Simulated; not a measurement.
# Bands by layer and vacuum level of the (111) face of fcc Sr (6-atom slab), part 2 of 2

Wanted: the bands by layer, the work function or ionisation potential, and valence spectra of the (111) face of fcc Sr (6-atom slab).

DFT, PBEsol, plane-wave PAW, default files, scalar-relativistic.

So far, work function, upper face (eV): step 2 (relaxation) 2.59.

## Step 3: Layer-resolved bands, DOS and potential (continued)

How the area divides among the shells (%):

```csv
shell,21.2 eV,150 eV,1486.7 eV,8047.8 eV
Sr 5s,4.1,3.5,2.3,5.6
Sr 4p,0.0,92.3,96.7,94.2
Sr 4d*,95.8,4.2,1.0,0.2
```

Cross sections used, in Mb an electron:

```csv
shell,21.2 eV,150 eV,1486.7 eV,8047.8 eV
Sr 5s,0.031,0.0066,1.6e-4,5.2e-6
Sr 4p,-,0.046,0.0018,2.3e-5
Sr 4d*,2.5,0.028,2.4e-4,5.6e-7
```

Regions along c: top from 22.0 to 27.7 Å, middle from 13.6 to 16.9 Å. The middle region lies between layers and holds no atom.

States with weight above 0.08 nearest the zero at K of the zone, within the window kept, -3.6 to 2.4 eV (levels that the program groups as degenerate share a row):

```csv
E (eV),"weight, total","weight, top","weight, middle"
-0.28,1.00,0.16,0.17
-0.22,2.00,0.13,0.45
-0.21,1.00,0.23,0.04
-0.10,2.00,0.26,0.07
0.08,2.00,0.29,0.42
0.10,1.00,0.14,0.52
0.32,2.00,0.23,0.10
0.53,1.00,0.24,0.09
0.67,1.00,0.21,0.20
0.84,2.00,0.30,0.55
```

States with weight above 0.08 nearest the zero at Γ of the zone, within the window kept, -3.6 to 2.4 eV (levels that the program groups as degenerate share a row):

```csv
E (eV),"weight, total","weight, top","weight, middle"
-1.82,1.00,0.18,0.16
-1.31,1.00,0.10,0.19
0.15,1.00,0.26,0.12
0.29,1.00,0.37,0.04
0.55,1.00,0.20,0.17
1.03,1.00,0.19,0.16
1.43,1.00,0.18,0.16
2.02,1.00,0.14,0.09
2.09,2.00,0.47,0.23
2.12,2.00,0.73,0.06
```

States with weight above 0.08 nearest the zero at M of the zone, within the window kept, -3.6 to 2.4 eV (levels that the program groups as degenerate share a row):

```
E (eV)  weight, total  weight, top  weight, middle
 -0.72           1.00         0.14            0.27
 -0.67           1.00         0.27            0.02
 -0.66           1.00         0.18            0.13
  0.05           1.00         0.08            0.29
  0.13           1.00         0.21            0.07
  0.26           1.00         0.20            0.09
  0.35           1.00         0.01            0.42
  0.35           1.00         0.09            0.09
  0.60           1.00         0.49            0.00
  0.60           1.00         0.49            0.00
```

The largest force component on a free atom is 0.022 eV/Å, so the atoms are at rest for these settings too. At the Fermi level the DOS is 7.92 states/eV a cell.

## Step 4: Other settings: crystal.symmetry = {"detect": false}

This step: DFT, PBEsol, plane-wave PAW, default files, scalar-relativistic; changed: crystal.symmetry = {"detect": false}.

Some settings are changed to see whether the read-outs move.

input.yaml reads:

```yaml
crystal:
  lattice:
    - [4.3025326315, 0.0, 0.0]
    - [2.1512663157, 3.7261025595, 0.0]
    - [0.0, 0.0, 30.5650159147]
  atoms:
    - { symbol: Sr, position: [0.0, 0.0, 0.7754091339] }
    - { symbol: Sr, position: [0.3333333333, 0.3333333333, 0.6671922883] }
    - { symbol: Sr, position: [0.6666666667, 0.6666666667, 0.557467714] }
    - { symbol: Sr, position: [1.0, 0.0, 0.442532286] }
    - { symbol: Sr, position: [0.3333333333, 0.3333333333, 0.3328077117] }
    - { symbol: Sr, position: [0.6666666667, 0.6666666667, 0.2245908661] }
  symmetry: { detect: false }
kpoints:
  mp_grid: { grid: [12, 12, 1] }
scf:
  occupations: { method: fermi_dirac, width: 0.05 }
  n_extra_bands: 18
hamiltonian:
  xc: pbesol
  pseudopotentials: { kind: paw }
output:
  forces: true
  write_potential: true
  volumetric_format: []
  dos:
    projected: true
    de: 0.05
    e_range: [-30, 12]
    method: { smearing: { sigma: 0.15, scheme: gaussian } }
```

Launch:

```sh
$ dft run input.yaml --threads 4 --pin off --max-ram 10240MiB --backend cpu --events-out ev --progress --plain --runs-dir out
```

The job ended after 28 s (4 threads of AMD EPYC 9R14 (Zen 4), shared host; peak memory 1.7 GiB).

This step gave:

| Item | Value |
| --- | --- |
| symmetry operations | 1 |
| share of occupied states in no projected shell | 0.0549 of the occupied states in the window |

Simulated valence spectra by photon energy, shown to 13 eV, since a deeper line would dwarf them at some energies; the 100 % can be that line's tail at the edge; this run's widths, added to any smearing of the DOS itself: Gaussian 0.1 eV, Lorentzian 0.2 eV plus 0.08 an eV of depth. The intensity by binding energy, zero at the Fermi level; values in % of the maximum within 13 eV:

```csv
binding energy (eV),21.2 eV,100 eV,250 eV,1486.7 eV,9251.7 eV
-1,2.06,4.28,3.99,7.14,4.65
0,75.6,63.4,74.0,65.4,32.7
1,33.2,84.5,56.0,86.1,98.0
2,6.45,47.0,24.2,49.6,63.6
3,1.77,23.4,12.1,27.8,33.7
4,0.482,5.83,4.43,11.1,8.41
5,0.243,4.03,3.80,10.1,5.79
6,0.154,4.03,4.08,11.1,5.86
7,0.107,4.44,4.63,12.8,6.50
8,0.0789,5.13,5.44,15.1,7.55
9,0.0607,6.12,6.54,18.3,9.04
10,0.0482,7.51,8.08,22.6,11.1
11,0.0392,9.51,10.3,28.9,14.1
12,-,12.5,13.5,38.1,18.6
```

Maxima picked by a test of local sharpness, so broad peaks and shoulders can be missing; peaks within 0.45 eV of a curve's cut are left out. Valence peaks, by row:

| photon energy (eV) | binding energy (eV) | height (% of the maximum within 13 eV) | main shell | its share (%) |
| --- | --- | --- | --- | --- |
| 21.2 | 0.1 | 100 | Sr 4d* | 99.04 |
| 100 | 18.65 | 727.4 | Sr 4p | 99.92 |
| 100 | 0.55 | 100 | Sr 5s | 61.18 |
| 250 | 18.65 | 787.6 | Sr 4p | 99.97 |
| 250 | 0.15 | 100 | Sr 4d* | 84.75 |
| 1487 | 18.6 | 2221 | Sr 4p | 99.97 |
| 1487 | 0.55 | 100 | Sr 5s | 58.33 |
| 9252 | 18.6 | 1082 | Sr 4p | 99.92 |
| 9252 | 0.85 | 100 | Sr 5s | 95.67 |

Spectra as before, but with a recipe of its own (widths, and in some runs the light), which changes peak heights and what is resolved: Gaussian 0.1 eV, Lorentzian 0.2 eV plus 0.08 times the binding energy, unpolarised light, analyser at 90°, emission 0° from the normal, Fermi edge at 20 K; some photon energies differ too.

The work function move by 0.00 eV at most against the base run, and the converged energy is the same to the last digits.

## Step 5: Results

| Item | Value |
| --- | --- |
| work function | 2.60 eV |

**Reading.** The Fermi level of the (111) face of fcc Sr (6-atom slab) lies 2.60 eV below the vacuum. These regions are too coarse for a count of the upper face's surface states. At 21.2 eV the valence spectrum has its highest listed peak within 10.8 eV at 0.2 eV (Sr 4d*). At 1486.7 eV the valence spectrum has its highest listed peak within 13 eV at 0.6 eV (Sr 5s), and the deeper Sr 4p line at 18.6 eV is higher still (without the spin–orbit splitting that a measurement shows). The shell named is the one with most of the intensity, cross sections included, not always the one with most states there. Small or evenly spaced maxima in the DOS and spectra can be ripples of the k-mesh or the slab's few quantum-well levels.

[Logs are printed without paths, hosts, clocks, repeated set-up lines and the standing remarks that a program may print on its own settings, such as how far it seeks lower states.]

[Hosts, paths, dates, database ids (printed as entryN), source tags and the programs' standing remarks are cut or masked in the printed files.]

[Maps of the electrostatic potential energy from the program leave out the sawtooth potential of an applied field or a dipole correction, so their vacuum need not be flat; work functions include it.]
